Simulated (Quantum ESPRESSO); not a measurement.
# MnSe: orders under a distortion at fixed volume, part 2 of 2

How does a distortion at fixed volume change the magnetic state of MnSe?

Quantum ESPRESSO 7.5; PBE; plane waves with GBRV 1.5 PBE potentials, no spin-orbit coupling.

So far, absolute magnetization (μB): step 2 (factor along z 0.92, ferro +) 4.83; step 5 (another cell shape, value 1.08 factor) 4.83.

The database entry behind the starting cell is an old determination (1938), so it need not match the best structure at ambient conditions.

### Step 6. What a mistake does

As a test, an input with a fault in it is run.

File pw.in:

```
&CONTROL
  calculation = 'scf'
  prefix = 'pwscf'
  outdir = './tmp'
  pseudo_dir = './pseudo'
  disk_io = 'nowf'
  tprnfor = .true.
  tstress = .true.
/
&SYSTEM
  ibrav = 0
  nat = 2
  ntyp = 2
  ecutwfc = 40
  ecutrho = 280
  nbnd = 19
  occupations = 'smearing'
  smearing = 'fd'
  degauss = 0.5
  nspin = 2
  starting_magnetization(1) = 0.3
  starting_magnetization(2) = 0
/
&ELECTRONS
  conv_thr = 4d-09
  electron_maxstep = 100
  mixing_beta = 0.3
/
ATOMIC_SPECIES
Mn     54.9380 mn_pbe_v1.5.uspp.F.UPF
Se     78.9710 se_pbe_v1.uspp.F.UPF
CELL_PARAMETERS angstrom
   0.0000000000    2.9100000000    2.9100000000
   2.9100000000    0.0000000000    2.9100000000
   2.9100000000    2.9100000000    0.0000000000
ATOMIC_POSITIONS crystal
Mn      0.0000000000    0.0000000000    0.0000000000
Se      0.2500000000    0.2500000000    0.2500000000
K_POINTS automatic
6 6 6 0 0 0
```

Run with:

```
$ OMP_NUM_THREADS=1 mpirun -n 2 pw.x -nk 2 -in pw.in > pw.out
```

Output:

```text
[banner, memory and clock lines left out]
Program PWSCF v.7.5 starts

     Message from routine setup:
     using ibrav=0 with symmetry is DISCOURAGED, use correct ibrav instead

     bravais-lattice index     =            0
     lattice parameter (alat)  =       7.7769  a.u.
     unit-cell volume          =     332.5872 (a.u.)^3
     number of atoms/cell      =            2
     number of atomic types    =            2
     number of electrons       =        21.00
     number of Kohn-Sham states=           19
     kinetic-energy cutoff     =      40.0000  Ry
     charge density cutoff     =     280.0000  Ry
     scf convergence threshold =      4.0E-09
     mixing beta               =       0.3000
     number of iterations used =            8  plain     mixing
     Exchange-correlation= SLA  PW   PBE  PBE
                           (   1   4   3   4   0   0   0)

     [... lines left out ...]
     PseudoPot. # 1 for Mn read from file:
     mn_pbe_v1.5.uspp.F.UPF
     Pseudo is Ultrasoft + core correction, Zval = 15.0

     PseudoPot. # 2 for Se read from file:
     se_pbe_v1.uspp.F.UPF
     Pseudo is Ultrasoft + core correction, Zval =  6.0

     atomic species   valence    mass     pseudopotential
     Mn               15.00    54.93800     Mn( 1.00)
     Se                6.00    78.97100     Se( 1.00)

     Starting magnetic structure
     atomic species   magnetization
     Mn              0.300
     Se              0.000

     24 Sym. Ops. (no inversion) found

   Cartesian axes

     site n.     atom                  positions (alat units)
         1        Mn     tau(   1) = (   0.0000000   0.0000000   0.0000000  )
         2        Se     tau(   2) = (   0.3535534   0.3535534   0.3535534  )

     number of k points=    16  Fermi-Dirac smearing, width (Ry)=  0.5000

     Dense  grid:    26301 G-vectors     FFT dimensions: (  45,  45,  45)

     Smooth grid:    11311 G-vectors     FFT dimensions: (  32,  32,  32)

     Check: negative core charge=   -0.000025
     Generating pointlists ...
     new r_m :   0.2526 (alat units)  1.9645 (a.u.) for type    1
     new r_m :   0.2526 (alat units)  1.9645 (a.u.) for type    2

     Initial potential from superposition of free atoms

     starting charge      20.4998, renormalised to      21.0000
     Starting wfcs are   17 randomized atomic wfcs +    2 random wfcs

     Self-consistent Calculation

     iteration #  1     ecut=    40.00 Ry     beta= 0.30
     Davidson diagonalization with overlap
     ethr =  1.00E-02,  avg # of iterations =  5.5

     total energy              =    -260.74928353 Ry
     estimated scf accuracy    <       1.35221535 Ry

     total magnetization       =     0.78 Bohr mag/cell
     absolute magnetization    =     0.81 Bohr mag/cell

     [... further iterations left out ...]

     iteration # 14     ecut=    40.00 Ry     beta= 0.30
     Davidson diagonalization with overlap
     ethr =  2.31E-11,  avg # of iterations =  4.6

     Magnetic moment per site  (integrated on atomic sphere of radius R)
     atom   1 (R=0.253)  charge= 13.0571  magn=  0.0000
     atom   2 (R=0.253)  charge=  3.5099  magn= -0.0000

     End of self-consistent calculation

     [... lines left out ...]
     the Fermi energy is     5.1415 ev

!    total energy              =    -261.14000237 Ry
     estimated scf accuracy    <          9.8E-11 Ry
     smearing contrib. (-TS)   =      -8.93248879 Ry
     internal energy E=F+TS    =    -252.20751358 Ry

     The total energy is F=E-TS. E is the sum of the following terms:
     one-electron contribution =    -159.85843555 Ry
     hartree contribution      =      85.30348623 Ry
     xc contribution           =     -55.72381784 Ry
     ewald contribution        =    -121.92874642 Ry

     total magnetization       =    -0.00 Bohr mag/cell
     absolute magnetization    =     0.00 Bohr mag/cell

     convergence has been achieved in  14 iterations

     Forces acting on atoms (cartesian axes, Ry/au):

     atom    1 type  1   force =     0.00000000    0.00000000   -0.00000000
     atom    2 type  2   force =    -0.00000000   -0.00000000    0.00000000

     Total force =     0.000000     Total SCF correction =     0.000000

     Computing stress (Cartesian axis) and pressure

          total   stress  (Ry/bohr**3)                   (kbar)     P=      589.17
   0.00400512  -0.00000000  -0.00000000          589.17       -0.00       -0.00
  -0.00000000   0.00400512  -0.00000000           -0.00      589.17       -0.00
  -0.00000000  -0.00000000   0.00400512           -0.00       -0.00      589.17
```

Wall time 15 s (2 MPI ranks of Arm Neoverse V1, shared host); peak memory 0.22 GiB; 30 s of CPU time.

The run converged, but its input is faulty, so its numbers are not to be trusted.

The fault in the input: a smearing width of 0.5 Ry, which is 6.8 eV.

Side by side:

```tsv
quantity	this run	same start on sound input	difference
largest moment (μB)	0	4.1610	-4.16
magnetization (μB)	0	4.812	-4.81
absolute magnetization (μB)	0	4.812	-4.81
```

One result that differs is the largest moment, 0 μB against 4.16 μB.

### Step 7. The series

The runs not shown differ from these in the moved quantity alone.

States, by row:

```tsv
tetragonal	ferro +	antiferro q=(0,0,1/2) +-	no spin polarisation
0.92	ferromagnetic	antiferromagnetic	non-magnetic
0.96	ferromagnetic	antiferromagnetic	non-magnetic
1	ferromagnetic	antiferromagnetic	non-magnetic
1.04	ferromagnetic	antiferromagnetic	non-magnetic
1.08	ferromagnetic	antiferromagnetic	non-magnetic
```

Largest site moment against tetragonal:

```tsv
tetragonal (factor)	ferro + (μB)	antiferro q=(0,0,1/2) +- (μB)
0.9200	4.18	4.09
0.9600	4.17	4.08
1.0000	4.16	4.07
1.0400	4.16	4.08
1.0800	4.17	4.08
```

Table of energy less that of the parallel start by tetragonal; values in meV a seeded atom:

```tsv
tetragonal (factor)	antiferro q=(0,0,1/2) +-	no spin polarisation
0.9200	-169	1690
0.9600	-173	1655
1.0000	-174	1645
1.0400	-173	1653
1.0800	-171	1675
```

Energy over the lowest against tetragonal; values in meV an atom:

```tsv
tetragonal (factor)	ferro +	antiferro q=(0,0,1/2) +-	no spin polarisation
0.9200	95.9	11.3	941
0.9600	89.4	2.81	917
1.0000	87.1	0	909
1.0400	89.8	3.07	916
1.0800	98.3	12.6	936
```

### Step 8. Summary of results

| Item | Value |
| --- | --- |
| moment, parallel start | 4.16 to 4.18 μB |
| states met from these starts | antiferromagnetic and ferromagnetic |

What this shows: The net moment of the cell goes from 4.83 to 4.83 μB. The largest moment of the start antiferro q=(0,0,1/2) +- lies between 4.07 and 4.09 μB. The start antiferro q=(0,0,1/2) +- lies under the parallel one at every finished point, by 169 to 174 meV a seeded atom. Energies are free energies at an electronic temperature of 1580 K, which lowers moments and differences where the moments are itinerant.

[Logs and program files are shortened in this print: banners, set-up blocks, solver, clock and traceback lines can be left out without a mark of their own.]

[Logs are printed without paths, hosts, clocks, repeated set-up lines and the standing remarks that a program may print on its own settings, such as how far it seeks lower states.]

[Hosts, paths, dates, database ids (printed as entryN), source tags and the programs' standing remarks are cut or masked in the printed files.]

[Where a cell is said to come from a database of computed structures, the database is the Materials Project.]
